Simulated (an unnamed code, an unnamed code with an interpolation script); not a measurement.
# TlInSe2 (I4/mcm): what limits a Wannier interpolation of GW

Wanted: errors and cost of interpolated bands of TlInSe2 (I4/mcm) under coarser or faulty settings.

Calculated with the unnamed code; maximally localised Wannier functions, LDA, plane waves, PAW; PAW set soft_1.

## 1. Set-up

It takes space group I4/mcm (No. 140, tetragonal). Conventional cell: a = 8.064 Å, b = 8.064 Å, c = 6.833 Å, α = 90.00°, β = 90.00°, γ = 90.00°. Tl has 2 Tl at 3.42 Å and 8 Se at 3.43 Å nearest. Nearest to In lie 4 Se at 2.62 Å. Nearest to Se lie 2 In at 2.62 Å and 4 Tl at 3.43 Å. Farther neighbours and most contacts between anions are not listed.

The cell and positions come from the Crystallography Open Database and are kept as given unless a step says otherwise. Spin-orbit coupling is left out unless a step names it.

## 2. Wannier model on 8×8×8

Localised functions give a small Hamiltonian that interpolates between mesh points at no cost.

input.yaml reads:

```yaml
crystal:
  lattice:
    - [-4.032, 4.032, 3.4165]
    - [4.032, -4.032, 3.4165]
    - [4.032, 4.032, -3.4165]
  atoms:
    - { symbol: Tl, position: [0.25, 0.25, 0.0] }
    - { symbol: Tl, position: [0.75, 0.75, 0.0] }
    - { symbol: In, position: [0.75, 0.25, 0.5] }
    - { symbol: In, position: [0.25, 0.75, 0.5] }
    - { symbol: Se, position: [0.674, 0.174, 0.848] }
    - { symbol: Se, position: [0.174, 0.326, 0.5] }
    - { symbol: Se, position: [0.326, 0.826, 0.152] }
    - { symbol: Se, position: [0.826, 0.674, 0.5] }
kpoints:
  mp_grid: { grid: [4, 4, 4] }
hamiltonian:
  xc: lda
  pseudopotentials: { kind: paw, paw: { folder: soft_1 }, xc_functional: pbe }
scf:
  occupations: { method: fixed }
  n_extra_bands: 118
output:
  wannier:
    kmesh: [8, 8, 8]
    projections:
      - { species: In, l: s, shell: 5 }
      - { species: In, l: p, shell: 5 }
      - { species: Se, l: p, shell: 4 }
      - { species: Tl, l: s, shell: 6 }
      - { species: Tl, l: p, shell: 6 }
    minimise: true
    write_hr: true
    seedname: w
    conv_tol: 1.0e-06
    max_iter: 20000
    stability_check: false
    disentanglement:
      window: [0.6, 16.68]
      frozen_window: [0.6, 11.07]
      conv_tol: 1.0e-08
```

Run with:

```
$ dft run input.yaml --threads 2 --pin off --max-ram 92160MiB --backend cuda --events-out ev --progress --plain --runs-dir out --devices 1 --max-vram 13GiB
```

Numbers of over 12 decimals in the logs are rounded to 6 here.

What it wrote:

```text
scf.n_extra_bands = 118 over 58 filled bands (N_el = 116.0): the run solves 176 bands
GPUs: using 1 of 1 available (devices: 1).
Engine: dft, x86_64-unknown-linux-gnu
Pseudopotentials: kind: paw
Pseudopotential: Tl, paw, valence charge 13, recommended cutoff 420 eV (normal), soft_1/Tl.paw
Pseudopotential: In, paw, valence charge 13, recommended cutoff 420 eV (normal), soft_1/In.paw
Pseudopotential: Se, paw, valence charge 16, recommended cutoff 420 eV (normal), soft_1/Se.paw
Functional definition: SPW92
  exchange = slater_x
  correlation = pw_c
device memory: the entry about to start is reckoned to put 3.9 GiB on a device that reports 64.4 GiB free (of which the cap on the GPU budget leaves the run 13.0 GiB)
GPU FFT provider: cuFFT
GPU libraries: cuBLAS 13.8.2, cuFFT 12.4.0, cuSOLVER 12.3.4
Crystal: 8 atoms, lattice volume = 222.168 Å³
Basis set: ecut = 420 eV, 4367 PW (Γ)
Bands: 176, of which v1, the nominal top of the filled ones, is band 58 counted from 1 (57 counted from 0)
Symmetry: 16 space group operations
Space group: I4/mcm (ITA 140), of the structure as read, at distance tolerance 6.1e-5 Å
k-points: 13 of 64
Non-local potential: Tl, projectors of the file, l = 0: 2, l = 1: 2, l = 2: 2, l = 3: 1
Non-local potential: In, projectors of the file, l = 0: 2, l = 1: 2, l = 2: 2, l = 3: 1
Non-local potential: Se, projectors of the file, l = 0: 2, l = 1: 2, l = 2: 3, l = 3: 1
PAW form: soft (Blöchl's): semilocal exchange-correlation on the pseudo side does not see the compensation charge
PAW frozen core: Tl, regenerated for the run's functional, and the local potential with it (the file was generated under x = pbe(κ = 0.804, μ = 0.219515), c = pbe(β = 0.066725))
PAW frozen core: In, regenerated for the run's functional, and the local potential with it (the file was generated under x = pbe(κ = 0.804, μ = 0.219515), c = pbe(β = 0.066725))
PAW frozen core: Se, regenerated for the run's functional, and the local potential with it (the file was generated under x = pbe(κ = 0.804, μ = 0.219515), c = pbe(β = 0.066725))
PAW one-centre angular grid: Tl, 590 points (default); XC on 64 Gauss nodes
PAW one-centre angular grid: In, 590 points (default); XC on 64 Gauss nodes
PAW one-centre angular grid: Se, 590 points (default); XC on 64 Gauss nodes
Initial density: superposition of atomic densities (chi_scale 0.1, normalization cell, long waves kept (reshape's long-wave potential 0.04 eV rms))
Initial wavefunctions: pseudopotential atomic-orbital guess
GPU buffer pool allocated for 91125 grid points (all kernels)
GPU transforms: local potential and band sums: pruned to the plane-wave sphere, on 45×45×45
Functional: x = slater, c = lda
[...]
SCF iter   4: F=—  HF=-54747.576872 eV  |F-HF|=—  |Δ(HF+E_count)|=   2.54e-2  Δρ=7.06e-4  dr2=1.98e-3  ethr=5.68e-5  ⟨swp⟩=3.0  Hψ=1613  notcnv=0  defer=1503
SCF iter   5: F=—  HF=-54747.576327 eV  |F-HF|=—  |Δ(HF+E_count)|=   5.46e-4  Δρ=2.63e-4  dr2=1.33e-4  ethr=1.71e-6  ⟨swp⟩=2.0  Hψ=1618  notcnv=0  defer=1507
SCF iter   6: F=—  HF=-54747.575945 eV  |F-HF|=—  |Δ(HF+E_count)|=   3.81e-4  Δρ=8.26e-5  dr2=9.83e-6  ethr=1.15e-7  ⟨swp⟩=2.0  Hψ=1258  notcnv=0  defer=1466
SCF iter   7: F=—  HF=-54747.576216 eV  |F-HF|=—  |Δ(HF+E_count)|=   2.70e-4  Δρ=1.19e-5  dr2=3.08e-7  ethr=8.48e-9  ⟨swp⟩=2.0  Hψ=1920  notcnv=0  defer=1451
SCF iter   8: F=-54747.576216 eV  HF=-54747.576216 eV  |F-HF|=1.10e-8  |Δ(HF+E_count)|=   5.59e-8  Δρ=3.08e-6  dr2=1.58e-8  ethr=8.62e-11  ⟨swp⟩=13.8  Hψ=18537  notcnv=0
SCF 1 converged in 8 iterations: F = -54747.576216 eV  dr2 = 1.58e-8
[...]
device memory: the entry about to start is reckoned to put 4.4 GiB (of the 4.6 GiB reckoned in all, the device holds 0.2 GiB already) on a device that reports 67.1 GiB free (of which the cap on the GPU budget leaves the run 12.8 GiB)
NSCF: frozen V_eff on 13 k-points
[...]
device memory: the entry about to start is reckoned to put 3.8 GiB on a device that reports 67.3 GiB free (of which the cap on the GPU budget leaves the run 13.0 GiB)
NSCF: frozen V_eff on 63 k-points
the Wannier pass solved 63 of the 512 points of its mesh, and has the states at the others by symmetry: states obtained by the crystal's operations at points that were solved too leave a residual of 5.76e-13 eV (read by the count's bands and the next), within 6.67e-6 eV
SCF converged after 8 iterations
Free energy (F): -54747.576216 eV
Harris-Foulkes:  -54747.576216 eV  (|F-HF|=1.10e-8)
Internal energy: -54747.576216 eV  (E = F + TS)
E sigma→0 (E₀):  -54747.576216 eV
Fermi energy:    7.643032 eV
--- Per-component energies (eV) ---
  E_band       = -1697.089961
  E_kinetic    = 1413.691442
  E_local      = -15086.113723  (includes V_loc(G=0)·N_el)
  E_nonlocal   = -100.171743
  E_hartree    = 7342.951169
  E_xc         = -991.812835
  E_vxc        = -790.657437  (∫ρ·V_xc dr)
  E_paw        = -36097.950031  (= ΣΔE_a)
  E_vpaw       = -1819.737747  (= ΣTr[D̂ρ^β])
  E_aug_tail   = -0.001364  (compensation charges beyond the density's cutoff)
  E_ewald      = -11237.324757
  E_core_change = 9.155626  (= ΣΔE_core)
  E_smearing   = -0.000000  (= −TS)
  E_closure    = -0.000000  (closes the sum)
  Σ components = -54747.576216   (vs F -54747.576216, Δ=0.00e0)
--- Band table (eV; the first three rows and the last of 13) ---
  k-point 0: bands = [... 54 lower, 6.3982, 6.3982, 6.4757, 6.6410, 9.2903, 10.3270, 10.5481, 11.3550, ... 114 higher]
  k-point 1: bands = [... 54 lower, 5.8296, 6.3717, 6.7103, 6.8318, 8.9834, 9.8032, 9.8556, 11.2986, ... 114 higher]
  k-point 2: bands = [... 54 lower, 5.9304, 6.3964, 6.4352, 6.7961, 9.0948, 9.1776, 9.3164, 10.2442, ... 114 higher]
  k-point 12: bands = [... 54 lower, 6.0826, 6.0826, 6.7581, 7.6430, 8.0687, 9.8237, 10.0492, 10.0492, ... 114 higher]
Wannier search: line search 1 of at most 20000: gauge-dependent spread (as the search counts it) 20.5894982 Å², largest recent change 1.5e0 Å² against conv_tol 1.0e-6 Å², 0 stops escaped
```

It took 57 s on 1 × NVIDIA H100 80GB HBM3 (shared by 6 runs) with 2 threads of AMD EPYC 7R13 (Zen 3), shared host; peak memory 4.1 GiB.

Numbers from this step:

* gauge-invariant spread: 73.80 Å²
* diagonal spread: 0.03835 Å²
* off-diagonal spread: 17.85 Å²
* total spread: 91.69 Å²
* least projectability: 0.3978
* localisation steps: 46
* disentanglement steps: 111
* r.m.s. interpolation error: 2.76e-4 eV
* r.m.s. error near the gap: 3.56e-4 eV

Near the gap the model misses directly solved bands by 0.4 meV r.m.s. and by 3 meV at most in the window tested. This tests the starting bands, not the corrections carried with them.

## 3. Wannier model on 4×4×4

input.yaml, as its differences from that of step 2:

```diff
@@ -24,3 +24,3 @@
   wannier:
-    kmesh: [8, 8, 8]
+    kmesh: [4, 4, 4]
     projections:
```

What it wrote:

```text
[...]
GPUs: using 1 of 1 available (devices: 1).
[...]
GPU FFT provider: cuFFT
GPU libraries: cuBLAS 13.8.2, cuFFT 12.4.0, cuSOLVER 12.3.4
Crystal: 8 atoms, lattice volume = 222.168 Å³
Basis set: ecut = 420 eV, 4367 PW (Γ)
Bands: 176, of which v1, the nominal top of the filled ones, is band 58 counted from 1 (57 counted from 0)
Symmetry: 16 space group operations
[...]
k-points: 13 of 64
[...]
GPU buffer pool allocated for 91125 grid points (all kernels)
[...]
SCF iter   1: F=—  HF=-54749.376902 eV  |F-HF|=—  |Δ(HF+E_count)|=         —  Δρ=3.62e-2  dr2=4.55e0  ethr=3.10e-3  ⟨swp⟩=4.2  Hψ=7643  notcnv=0  defer=1470
[...]
SCF iter   8: F=-54747.576216 eV  HF=-54747.576216 eV  |F-HF|=1.10e-8  |Δ(HF+E_count)|=   5.59e-8  Δρ=3.08e-6  dr2=1.58e-8  ethr=8.62e-11  ⟨swp⟩=13.8  Hψ=18537  notcnv=0
SCF 1 converged in 8 iterations: F = -54747.576216 eV  dr2 = 1.58e-8
[...]
NSCF: frozen V_eff on 13 k-points
[...]
SCF converged after 8 iterations
Free energy (F): -54747.576216 eV
[...]
Internal energy: -54747.576216 eV  (E = F + TS)
E sigma→0 (E₀):  -54747.576216 eV
Fermi energy:    7.643032 eV
[...]
--- Band table (eV; the first three rows and the last of 13) ---
  k-point 0: bands = [... 54 lower, 6.3982, 6.3982, 6.4757, 6.6410, 9.2903, 10.3270, 10.5481, 11.3550, ... 114 higher]
  k-point 1: bands = [... 54 lower, 5.8296, 6.3717, 6.7103, 6.8318, 8.9834, 9.8032, 9.8556, 11.2986, ... 114 higher]
  k-point 2: bands = [... 54 lower, 5.9304, 6.3964, 6.4352, 6.7961, 9.0948, 9.1776, 9.3164, 10.2442, ... 114 higher]
  k-point 12: bands = [... 54 lower, 6.0826, 6.0826, 6.7581, 7.6430, 8.0687, 9.8237, 10.0492, 10.0492, ... 114 higher]
[...]
```

Elapsed: 16 s, on 1 × NVIDIA H100 80GB HBM3 (shared by 6 runs) with 2 threads; peak memory 1.4 GiB; 17 s of CPU time.

Numbers from this step:

* gauge-invariant spread: 65.75 Å²
* diagonal spread: 0.02875 Å²
* off-diagonal spread: 18.29 Å²
* total spread: 84.07 Å²
* least projectability: 0.3974
* localisation steps: 22
* disentanglement steps: 40
* r.m.s. interpolation error: 0.005619 eV
* r.m.s. error near the gap: 0.006061 eV

Near the gap the model misses directly solved bands by 6.1 meV r.m.s. and by 46 meV at most in the window tested. This tests the starting bands, not the corrections carried with them.

Frozen up to 3.43 eV; above it the model need not follow the bands. Electronic bands along the path, in eV, zero at the valence-band top; v1 is the highest filled band, c1 the lowest empty one:

```csv
point,v4,v3,v2,v1,c1,c2,c3,c4
Γ,-1.24,-1.24,-1.17,-1.00,1.65,2.68,2.91,3.71
halfway,-1.81,-1.27,-0.93,-0.81,1.34,2.16,2.21,3.66
X,-1.71,-1.25,-1.21,-0.85,1.45,1.53,1.67,2.60
halfway,-1.57,-1.50,-1.22,-0.48,0.70,1.75,2.17,2.73
M,-1.56,-1.56,-0.89,0.00,0.43,2.18,2.41,2.41
halfway,-1.64,-1.47,-1.36,-0.76,1.54,1.70,1.87,3.49
Γ,-1.24,-1.24,-1.17,-1.00,1.65,2.68,2.91,3.71
halfway,-1.31,-1.31,-0.96,-0.93,1.42,2.31,2.45,2.45
Z,-1.51,-1.51,-0.89,-0.04,0.56,1.92,1.92,2.40
jump to Z0,-1.51,-1.51,-0.89,-0.04,0.56,1.92,1.92,2.40
halfway,-1.55,-1.55,-0.89,-0.01,0.45,2.21,2.21,2.24
M,-1.56,-1.56,-0.89,0.00,0.43,2.18,2.41,2.41
jump to X,-1.71,-1.25,-1.21,-0.85,1.45,1.53,1.67,2.60
halfway,-1.58,-1.55,-1.01,-0.78,0.79,2.15,2.57,2.91
P,-1.67,-1.67,-1.05,-1.05,1.59,1.59,3.57,3.57
halfway,-1.60,-1.60,-1.16,-1.16,1.64,1.64,3.28,3.28
N,-1.40,-1.40,-1.10,-1.10,1.67,1.67,2.93,2.93
halfway,-1.64,-1.34,-1.28,-0.90,1.82,2.01,2.58,3.42
Γ,-1.24,-1.24,-1.17,-1.00,1.65,2.68,2.91,3.71
```

The same for Kohn-Sham, solved directly:

| point | v4 | v3 | v2 | v1 | c1 | c2 | c3 | c4 |
| --- | --- | --- | --- | --- | --- | --- | --- | --- |
| Γ | -1.24 | -1.24 | -1.17 | -1.00 | 1.65 | 2.68 | 2.91 | 3.71 |
| X | -1.71 | -1.25 | -1.21 | -0.85 | 1.45 | 1.53 | 1.67 | 2.60 |
| M | -1.56 | -1.56 | -0.88 | 0.00 | 0.43 | 2.18 | 2.41 | 2.41 |
| Γ | -1.24 | -1.24 | -1.17 | -1.00 | 1.65 | 2.68 | 2.91 | 3.71 |
| Z | -1.52 | -1.52 | -0.89 | -0.04 | 0.58 | 1.92 | 1.92 | 2.40 |
| Z0 | -1.52 | -1.52 | -0.89 | -0.04 | 0.58 | 1.92 | 1.92 | 2.40 |
| M | -1.56 | -1.56 | -0.88 | 0.00 | 0.43 | 2.18 | 2.41 | 2.41 |
| X | -1.71 | -1.25 | -1.21 | -0.85 | 1.45 | 1.53 | 1.67 | 2.60 |
| P | -1.67 | -1.67 | -1.05 | -1.05 | 1.59 | 1.59 | 3.56 | 3.56 |
| N | -1.40 | -1.40 | -1.10 | -1.10 | 1.67 | 1.67 | 2.93 | 2.93 |
| Γ | -1.24 | -1.24 | -1.17 | -1.00 | 1.65 | 2.68 | 2.91 | 3.71 |

## 4. A faulty Wannier input

input.yaml, as its differences from that of step 3:

```diff
@@ -38,4 +38,4 @@
     disentanglement:
-      window: [0.6, 16.68]
-      frozen_window: [0.6, 11.07]
+      window: [0.6, 8.07]
+      frozen_window: [0.6, 7.87]
       conv_tol: 1.0e-08
```

What it wrote:

```text
scf.n_extra_bands = 118 over 58 filled bands (N_el = 116.0): the run solves 176 bands
GPUs: using 1 of 1 available (devices: 1).
Engine: dft, x86_64-unknown-linux-gnu
Pseudopotentials: kind: paw
Pseudopotential: Tl, paw, valence charge 13, recommended cutoff 420 eV (normal), soft_1/Tl.paw
Pseudopotential: In, paw, valence charge 13, recommended cutoff 420 eV (normal), soft_1/In.paw
Pseudopotential: Se, paw, valence charge 16, recommended cutoff 420 eV (normal), soft_1/Se.paw
Functional definition: SPW92
  exchange = slater_x
  correlation = pw_c
device memory: the entry about to start is reckoned to put 3.9 GiB on a device that reports 45.5 GiB free (of which the cap on the GPU budget leaves the run 13.0 GiB)
GPU FFT provider: cuFFT
GPU libraries: cuBLAS 13.8.2, cuFFT 12.4.0, cuSOLVER 12.3.4
Crystal: 8 atoms, lattice volume = 222.168 Å³
Basis set: ecut = 420 eV, 4367 PW (Γ)
Bands: 176, of which v1, the nominal top of the filled ones, is band 58 counted from 1 (57 counted from 0)
Symmetry: 16 space group operations
Space group: I4/mcm (ITA 140), of the structure as read, at distance tolerance 6.1e-5 Å
k-points: 13 of 64
Non-local potential: Tl, projectors of the file, l = 0: 2, l = 1: 2, l = 2: 2, l = 3: 1
Non-local potential: In, projectors of the file, l = 0: 2, l = 1: 2, l = 2: 2, l = 3: 1
Non-local potential: Se, projectors of the file, l = 0: 2, l = 1: 2, l = 2: 3, l = 3: 1
PAW form: soft (Blöchl's): semilocal exchange-correlation on the pseudo side does not see the compensation charge
[...]
NSCF: frozen V_eff on 13 k-points
[...]
device memory: the entry about to start is reckoned to put 3.1 GiB on a device that reports 47.0 GiB free (of which the cap on the GPU budget leaves the run 13.0 GiB)
NSCF: frozen V_eff on 17 k-points
the Wannier pass solved 17 of the 64 points of its mesh, and has the states at the others by symmetry: states obtained by the crystal's operations at points that were solved too leave a residual of 5.58e-13 eV (read by the count's bands and the next), within 8.33e-6 eV
SCF converged after 8 iterations
Free energy (F): -54747.576216 eV
Harris-Foulkes:  -54747.576216 eV  (|F-HF|=1.10e-8)
Internal energy: -54747.576216 eV  (E = F + TS)
E sigma→0 (E₀):  -54747.576216 eV
Fermi energy:    7.643032 eV
--- Per-component energies (eV) ---
  E_band       = -1697.089961
  E_kinetic    = 1413.691442
  E_local      = -15086.113723  (includes V_loc(G=0)·N_el)
  E_nonlocal   = -100.171743
  E_hartree    = 7342.951169
  E_xc         = -991.812835
  E_vxc        = -790.657437  (∫ρ·V_xc dr)
  E_paw        = -36097.950031  (= ΣΔE_a)
  E_vpaw       = -1819.737747  (= ΣTr[D̂ρ^β])
  E_aug_tail   = -0.001364  (compensation charges beyond the density's cutoff)
  E_ewald      = -11237.324757
  E_core_change = 9.155626  (= ΣΔE_core)
  E_smearing   = -0.000000  (= −TS)
  E_closure    = -0.000000  (closes the sum)
  Σ components = -54747.576216   (vs F -54747.576216, Δ=0.00e0)
--- Band table (eV; the first three rows and the last of 13) ---
  k-point 0: bands = [... 54 lower, 6.3982, 6.3982, 6.4757, 6.6410, 9.2903, 10.3270, 10.5481, 11.3550, ... 114 higher]
  k-point 1: bands = [... 54 lower, 5.8296, 6.3717, 6.7103, 6.8318, 8.9834, 9.8032, 9.8556, 11.2986, ... 114 higher]
  k-point 2: bands = [... 54 lower, 5.9304, 6.3964, 6.4352, 6.7961, 9.0948, 9.1776, 9.3164, 10.2442, ... 114 higher]
  k-point 12: bands = [... 54 lower, 6.0826, 6.0826, 6.7581, 7.6430, 8.0687, 9.8237, 10.0492, 10.0492, ... 114 higher]
```

Run time: 9.5 s. Hardware: 1 × NVIDIA H100 80GB HBM3 (shared by 6 runs) with 2 threads; peak memory 1.3 GiB.

The self-consistent loop converged; the step after it was not made. The program's words: output.wannier: at mesh point 0 (counted from 0) output.wannier.disentanglement.window holds 14 states for 28 functions, beside 0 of inner shells that are left out. Raise the window's top, and output.wannier.disentanglement.top_band where it is typed. No Wannier file is written

The fault put into this input: an outer window with too few states.

## 5. G0W0: 4×4×4 mesh, 747 empty bands, screening to 130 eV, PAW set soft_1 files

Now the one-shot GW correction: screening in the RPA, then the self-energy of the levels asked for.

This step: G0W0 on LDA, plane waves, PAW; PAW set soft_1.

input.yaml, the sections that differ from step 4:

```yaml
scf:
  occupations: { method: fixed }
gw:
  n_empty_bands: 747
  ecut_chi: 130.0
  qp_bands: [v14, c7]
  screening: { model: contour_deformation }
# crystal, kpoints, hamiltonian: as in step 4
# output: removed
```

What it wrote:

```text
GPUs: using 1 of 1 available (devices: 1).
[...]
GPU FFT provider: cuFFT
GPU libraries: cuBLAS 13.8.2, cuFFT 12.4.0, cuSOLVER 12.3.4
Crystal: 8 atoms, lattice volume = 222.168 Å³
Basis set: ecut = 420 eV, 4367 PW (Γ)
Bands: 70, of which v1, the nominal top of the filled ones, is band 58 counted from 1 (57 counted from 0)
Symmetry: 16 space group operations
[...]
k-points: 13 of 64
[...]
0    52      4.1524   -15.5634     2.8059   -12.3888  0.6742     3.7837     3.7838  root
[...]
12    62     10.0492    -8.7189    -3.6367   -12.7397  0.7777    10.4360    10.4332  root
    12    63     10.5011    -7.4979    -3.8688   -11.7533  0.7732    10.8908    10.8876  root
    12    64     10.5011    -7.4979    -3.8688   -11.7533  0.7732    10.8908    10.8876  root
    12    65     10.8742   -11.1534    -4.5590   -16.2987  0.7411    11.4693    11.4605  root
[key lines of the parts left out:]
SCF converged after 9 iterations
Free energy (F): -54747.576216 eV
Fermi energy:    7.643054 eV
```

Run time: 2.1 min. Hardware: 1 × NVIDIA H100 80GB HBM3 (shared by 6 runs) with 2 threads; peak memory 2.7 GiB.

The G0W0 gap on the mesh is 1.157 eV.

[end of part 1 of 2]

[Paths, hosts, dates, memory and timing lines, banners, echoed tables and standing remarks are left out of the program output.]

[Logs are printed without paths, hosts, clocks, repeated set-up lines and the standing remarks that a program may print on its own settings, such as how far it seeks lower states.]

[Runs of the session that timed out or met a known fault of the program may be left out.]

[Hosts, paths, dates, database ids (printed as entryN), source tags and the programs' standing remarks are cut or masked in the printed files.]
